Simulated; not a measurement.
# Bi2Te3 (Tellurobismuthite): optical spectrum from first principles

What colour and refractive index does Bi2Te3 (Tellurobismuthite) have at this level of theory?

Calculated with an electronic-structure code; DFT, PBE, plane-wave PAW, default files, scalar-relativistic, independent-particle optical response without local fields.

**Measured values to reproduce.**

“Metavalently bonded tellurides: the essence of improved thermoelectric performance in elemental Te” (2024, pmc:11014947) reports for Bi2Te3, rhombohedral, by FTIR optical absorption (individual Bi2Te3, 300 K): band gap (indirect optical gap from Tauc plot) 0.14 eV [Tauc-plot optical gap of a polycrystalline sample; carrier density not given …].

## 1. The structure

It takes space group R-3m (No. 166, trigonal). The conventional cell has a = 4.386 Å, b = 4.386 Å, c = 30.497 Å, α = 90.00°, β = 90.00°, γ = 120.00°. Nearest to Bi lie 6 Te at 3.07 to 3.25 Å. Nearest to Te lie 3 Bi at 3.07 Å. Te has 6 Bi at 3.25 Å nearest. Farther neighbours and most contacts between anions are not listed.

## 2. Ground state and bands

First the ground state: is it a metal or has it a gap?

This step: DFT, PBE, plane-wave PAW, default files, scalar-relativistic, ground state.

The input, input.yaml:

```yaml
crystal:
  lattice:
    - [2.193, 1.2661291403, 10.1656666667]
    - [-2.193, 1.2661291403, 10.1656666667]
    - [0.0, -2.5322582807, 10.1656666667]
  atoms:
    - { symbol: Bi, position: [0.6, 0.6, 0.6] }
    - { symbol: Bi, position: [0.4, 0.4, 0.4] }
    - { symbol: Te, position: [0.7905, 0.7905, 0.7905] }
    - { symbol: Te, position: [0.2095, 0.2095, 0.2095] }
    - { symbol: Te, position: [0.0, 0.0, 0.0] }
kpoints:
  mp_grid: { grid: [6, 6, 6] }
  band_path:
    path:
      - [[0.0, 0.0, 0.0], [0.5, 0.0, 0.0], [0.5, 0.17700839, -0.17700839]]
      - [[0.82299161, 0.5, 0.17700839], [0.5, 0.5, 0.5], [0.0, 0.0, 0.0], [0.3385042, 0.0, -0.3385042]]
      - [[0.6614958, 0.3385042, 0.0], [0.5, 0.5, 0.0], [0.6614958, 0.6614958, 0.17700839], [0.5, 0.5, 0.5]]
      - [[0.5, 0.0, 0.0], [0.82299161, 0.3385042, 0.3385042]]
    npoints: 6
scf:
  occupations: { method: fermi_dirac, width: 0.05 }
  n_extra_bands: 9
hamiltonian:
  xc: pbe
  pseudopotentials: { kind: paw }
output:
  forces: true
  stress: true
  populations: true
  write_bands: true
  write_density: true
  write_potential: true
  elf: true
  volumetric_format: npy
```

The run is started by

```
dft run input.yaml --threads 4 --pin off --max-ram 8192MiB --backend cpu --events-out ev --progress --plain --runs-dir out
```

Numbers of over 12 decimals in the logs are rounded to 6 here.

What it wrote:

```text
basis.fft_grid_basis auto: the FFT boxes are laid along the combinations [[1, -1, 0], [0, 1, 0], [0, -1, 1]] of the cell's own vectors, 4.386, 10.476 and 4.386 Å long. The dense box has 30×72×30 points. Along the cell's own vectors, as sized, it would have 72×72×72, 5.76 times as many. Of the 12 symmetry operations that the crystal satisfies within crystal.symmetry.tolerance (time reversal apart; of a slab, those tha [...]
scf.n_extra_bands = 9 over 39 filled bands (N_el = 78.0): the run solves 48 bands
Engine: dft, x86_64-unknown-linux-gnu
Pseudopotentials: kind: paw
Pseudopotential: Bi, paw, valence charge 15, recommended cutoff 420 eV (normal), Bi.paw
Pseudopotential: Te, paw, valence charge 16, recommended cutoff 420 eV (normal), Te.paw
Functional definition: PBE
  parameter kappa = 0.804
  parameter beta = 0.066725
  exchange = pbe_x(kappa = kappa, mu = beta*pi^2/3)
  correlation = pbe_c(beta = beta)
Crystal: 5 atoms, lattice volume = 169.357 Å³
Basis set: ecut = 420 eV, 3345 PW (Γ), FFT grids on a1−a2, a2, −a2+a3, exchange–correlation on 60×144×60 points (8 copies of the dense FFT grid, shifted against one another)
Bands: 48, of which v1, the nominal top of the filled ones, is band 39 counted from 1 (38 counted from 0)
Symmetry: 12 space group operations
Space group: R-3m (ITA 166), of the structure as read, at distance tolerance 5.5e-5 Å
k-points: 32 of 216
Non-local potential: Bi, projectors of the file, l = 0: 2, l = 1: 2, l = 2: 2, l = 3: 2
Non-local potential: Te, projectors of the file, l = 0: 2, l = 1: 2, l = 2: 2, l = 3: 2
PAW form: soft (Blöchl's): semilocal exchange-correlation on the pseudo side does not see the compensation charge
PAW one-centre angular grid: Bi, 590 points (default); XC on 64 Gauss nodes
PAW one-centre angular grid: Te, 590 points (default); XC on 64 Gauss nodes
Initial density: superposition of atomic densities (neutral atoms: chi_scale 0, normalization atom), corrected by the library's trained network
Initial wavefunctions: pseudopotential atomic-orbital guess
Functional: x = pbe(κ = 0.804, μ = 0.219515), c = pbe(β = 0.066725)
SCF iter   1: F=—  HF=-45734.111530 eV  |F-HF|=—  |Δ(HF+E_count)|=         —  Δρ=1.04e-3  dr2=2.57e-3  ethr=1.77e-3  ⟨swp⟩=10.0  Hψ=6937  notcnv=0  defer=14
preconditioner: auto → Resta (q_TF=auto, 2.398 Å⁻¹)  ε∞=4.0  [insulator: Δε(μ)=0.295 eV  Ē_g=8.778 eV  σ=0.050 eV  W_gap=0.90  n_scr=42 (ndim 8)  ℏωp=15.1 eV  f_vac=0.015  D(μ)=0.02/eV (n_scr^D=0)  ε∞_Penn≈4.0]
SCF iter   2: F=—  HF=-45734.108477 eV  |F-HF|=—  |Δ(HF+E_count)|=   3.05e-3  Δρ=5.38e-4  dr2=5.64e-4  ethr=3.29e-6  ⟨swp⟩=2.9  Hψ=3211  notcnv=0  defer=32
SCF iter   3: F=—  HF=-45734.108629 eV  |F-HF|=—  |Δ(HF+E_count)|=   1.52e-4  Δρ=2.52e-4  dr2=1.50e-4  ethr=7.23e-7  ⟨swp⟩=2.0  Hψ=2243  notcnv=0  defer=32
SCF iter   4: F=—  HF=-45734.108706 eV  |F-HF|=—  |Δ(HF+E_count)|=   7.72e-5  Δρ=9.46e-5  dr2=5.14e-5  ethr=1.92e-7  ⟨swp⟩=2.0  Hψ=1793  notcnv=0  defer=32
SCF iter   5: F=—  HF=-45734.108720 eV  |F-HF|=—  |Δ(HF+E_count)|=   1.37e-5  Δρ=4.75e-5  dr2=5.11e-6  ethr=6.59e-8  ⟨swp⟩=1.7  Hψ=1593  notcnv=0  defer=32
SCF iter   6: F=—  HF=-45734.108722 eV  |F-HF|=—  |Δ(HF+E_count)|=   2.37e-6  Δρ=9.90e-6  dr2=1.92e-7  ethr=6.55e-9  ⟨swp⟩=3.0  Hψ=2753  notcnv=0  defer=32
SCF iter   7: F=-45734.108723 eV  HF=-45734.108723 eV  |F-HF|=4.58e-10  |Δ(HF+E_count)|=   2.77e-7  Δρ=2.57e-6  dr2=1.33e-8  ethr=1.28e-10  ⟨swp⟩=16.4  Hψ=12257  notcnv=0
SCF 1 converged in 7 iterations: F = -45734.108723 eV  dr2 = 1.33e-8
  greatest PAW one-centre occupation: 0.998 electrons in one spin orbital (limit 2), on the Te atom at site 3 (counted from 0), in its partial waves of l = 2
NSCF: frozen V_eff on 58 k-points
SCF converged after 7 iterations
Free energy (F): -45734.108723 eV
Harris-Foulkes:  -45734.108723 eV  (|F-HF|=4.58e-10)
Internal energy: -45734.108494 eV  (E = F + TS)
E sigma→0 (E₀):  -45734.108608 eV
Entropy (-TS):   -0.000229 eV (-0.046 meV/atom)
Fermi energy:    9.465018 eV
--- Per-component energies (eV) ---
  E_band       = -991.207231
  E_kinetic    = 1144.356557
  E_local      = -6864.282052  (includes V_loc(G=0)·N_el)
  E_nonlocal   = 191.555909
  E_hartree    = 3425.221633
  E_xc         = -676.520396
  E_vxc        = -601.947234  (∫ρ·V_xc dr)
  E_paw        = -35312.415013  (= ΣΔE_a)
  E_vpaw       = -1711.330852  (= ΣTr[D̂ρ^β])
  E_aug_tail   = -0.001460  (compensation charges beyond the density's cutoff)
  E_ewald      = -7642.023672
  E_smearing   = -0.000229  (= −TS)
  E_closure    = 0.000000  (closes the sum)
  Σ components = -45734.108723   (vs F -45734.108723, Δ=0.00e0)
--- Forces (eV/Å), atoms counted from 1 ---
  atom   1  Bi     0.00000000     0.00000000    -0.02527520
  atom   2  Bi     0.00000000    -0.00000000     0.02527520
  atom   3  Te     0.00000000     0.00000000    -0.03822998
  atom   4  Te     0.00000000    -0.00000000     0.03822998
  atom   5  Te     0.00000000     0.00000000    -0.00000000
  max |Σ_I F_I| component: 2.31e-18 eV/Å
--- Stress (GPa, compression-positive) ---
        1.960534       0.000000      -0.000000
        0.000000       1.960534       0.000000
       -0.000000       0.000000       1.782377
  P = ⅓ Tr σ = 1.9011 GPa (19.011 kbar)
--- Band table (eV; the first three rows and the last of 32) ---
  k-point 0: bands = [... 35 lower, 7.6099, 8.4485, 8.4485, 9.3175, 9.6096, 9.9686, 9.9686, 11.2879, ... 5 higher]
  k-point 1: bands = [... 35 lower, 7.8742, 8.2304, 8.3333, 8.7676, 10.4825, 10.6847, 10.8197, 11.3400, ... 5 higher]
  k-point 2: bands = [... 35 lower, 6.7631, 7.9077, 8.3818, 8.7046, 10.1797, 10.5791, 11.1348, 12.0572, ... 5 higher]
  k-point 31: bands = [... 35 lower, 7.9047, 8.1573, 8.1573, 8.8750, 10.1606, 10.4508, 10.4508, 10.9608, ... 5 higher]
--- Löwdin populations: 5 sites ---
  site symbol       q [e]
     0     Bi     14.6467
     1     Bi     14.6467
     2     Te     16.1228
     3     Te     16.1228
     4     Te     16.2838
  spilling = 0.002274 (of n_electrons = 78.000000)
```

Wall time 5.9 s (4 threads of Intel Xeon Platinum 8559C (Emerald Rapids), shared host); peak memory 0.89 GiB; 18 s of CPU time.

In the SCF lines HF is the Harris–Foulkes energy and dr2 the Hartree energy of the density residual, in eV; the loop may stop once dr2 is under the threshold and the program's other checks hold. Hψ counts applications of the Hamiltonian.

This step gave:

- free energy: -45734.1087 eV
- Fermi energy: 9.465 eV
- gap by band count: 0.2921 eV
- electrons: 78
- symmetry operations: 12
- pressure: 1.901 GPa
- volume: 169.4 Å³
- gap on the path: 0.2921 eV
- least direct gap on the path: 0.2921 eV

There is a gap, 0.29 eV on the path, so no carriers' term is needed. The cell is left with a pressure of 1.9 GPa and forces up to 0.04 eV/Å, as it stands unrelaxed at this level.

The electronic bands at the labelled points (eV, zero at the Fermi level; v1 is the highest filled band, c1 the lowest empty one):

```
    point     v4     v3     v2     v1    c1    c2    c3    c4
        Γ  -1.85  -1.02  -1.02  -0.15  0.14  0.50  0.50  1.82
  halfway  -2.17  -1.13  -1.02  -0.77  0.87  1.28  1.31  2.37
        L  -3.06  -2.56  -1.07  -0.66  0.43  0.91  2.60  2.64
  halfway  -2.51  -2.33  -1.95  -1.73  2.02  2.05  2.58  2.68
       B1  -2.71  -2.10  -1.13  -0.93  1.05  1.30  2.38  3.09
jump to B  -2.71  -2.10  -1.13  -0.93  1.05  1.30  2.38  3.09
  halfway  -1.82  -1.66  -1.39  -1.36  1.42  1.87  1.93  2.06
        Z  -1.56  -1.31  -1.31  -0.59  0.70  0.99  0.99  1.50
  halfway  -1.71  -1.14  -1.14  -0.41  0.46  0.70  0.70  1.71
        Γ  -1.85  -1.02  -1.02  -0.15  0.14  0.50  0.50  1.82
  halfway  -2.62  -1.01  -0.98  -0.59  0.71  1.20  1.26  2.62
        X  -3.12  -1.77  -1.53  -0.80  0.93  1.86  1.91  3.48
jump to Q  -3.12  -1.77  -1.53  -0.80  0.93  1.86  1.91  3.48
  halfway  -3.27  -1.10  -0.76  -0.72  0.72  0.78  1.08  3.12
        F  -2.14  -1.97  -1.70  -1.11  0.71  1.37  1.90  2.50
  halfway  -2.35  -1.75  -1.65  -1.19  0.80  1.32  1.78  2.48
       P1  -2.61  -1.51  -1.47  -1.38  1.03  1.16  1.54  2.46
  halfway  -2.37  -1.57  -1.04  -0.65  0.79  1.00  1.91  2.51
        Z  -1.56  -1.31  -1.31  -0.59  0.70  0.99  0.99  1.50
jump to L  -3.06  -2.56  -1.07  -0.66  0.43  0.91  2.60  2.64
  halfway  -2.91  -2.09  -1.21  -0.95  0.71  1.10  1.89  2.55
        P  -2.61  -1.51  -1.47  -1.38  1.03  1.16  1.54  2.46
```

ELF in the ac plane of the conventional cell at fractional y = 0.000, with atoms of Bi and Te within 0.2 Å of it. It is the smooth field of the valence electrons, not physical close to the nuclei.

Ten even steps from '0' (0.02) to '9' (0.60), each cell a mean:
```
56897422368975
33223455543223
00146899985200
43334688753234
46898410269975
45798532479864
33333455443233
00136889875200
44445788865444
33665322245653
44457899986544
00124667653100
00135778764200
45556888876554
34664322235653
43346899875433
00135788764200
44434455443344
34799532479863
67887311258986
22235799864222
00136899875200
44333455543334
45898521369964
```

Electrostatic potential energy in the ac plane of the conventional cell at fractional y = 0.000, with atoms of Bi and Te within 0.2 Å of it. With pseudopotentials it is smooth inside the atoms' cores, unlike the true potential.

Values in eV, 24 rows by 14 columns, each cell a mean:
```
  4   3  -1   4  10  11  11  11  11  11   8   1   1   4
 12  12  12  11  10   8   6   6   7   9  10  11  12  12
 13  13  13  12  11   9   8   7   8  10  11  12  13  13
 12  12  12  12  12  11  10  10  11  12  12  12  12  12
  5   4  -2   2  10  12  13  13  13  11   7  -1   1   4
  4   3  -2   3   9  10  10  10  10  10   7   0   0   4
 12  12  12  11  10   8   6   6   7   9  11  12  12  12
 13  13  13  12  11  10   9   8   9  10  12  13  13  13
  1   3   6   9  10  10  10  10  10  11  10   8   5   1
-23 -23 -20  -4   7  10  12  12  11   9   3 -12 -22 -23
 -2   0   5   8  10  10   9   9   9  10  10   7   2  -1
 13  13  13  13  12  11  10  10  11  12  12  13  13  13
 13  13  13  13  12  11  10   9  10  11  12  13  13  13
 -7  -4   1   7   9  10  10   9  10  10   9   4  -2  -6
-23 -22 -18  -4   7  11  12  12  11   9   3 -11 -21 -22
  5   7   9  10  11  10   9   9  10  10  11  10   8   6
 13  13  13  12  11  10   9   8   9  10  12  12  13  13
 11  11  11  11  10   8   6   6   7   9  10  11  11  11
  5   3  -3   1   9  11  11  11  11  10   6  -3   0   5
  4   3   0   5  10  12  13  13  13  12   8   1   1   4
 13  13  13  12  12  11  10   9  10  11  12  13  13  13
 13  13  13  12  11   9   8   7   8  10  11  12  13  13
 11  11  11  11  10   8   7   6   7   9  10  11  11  11
  5   4  -2   2   9  11  12  12  12  11   7  -2   1   5
```

(Continued in part 2 of 2.)

[Logs are printed without paths, hosts, clocks, repeated set-up lines and the standing remarks that a program may print on its own settings, such as how far it seeks lower states.]

[Hosts, paths, dates, database ids (printed as entryN), source tags and the programs' standing remarks are cut or masked in the printed files.]
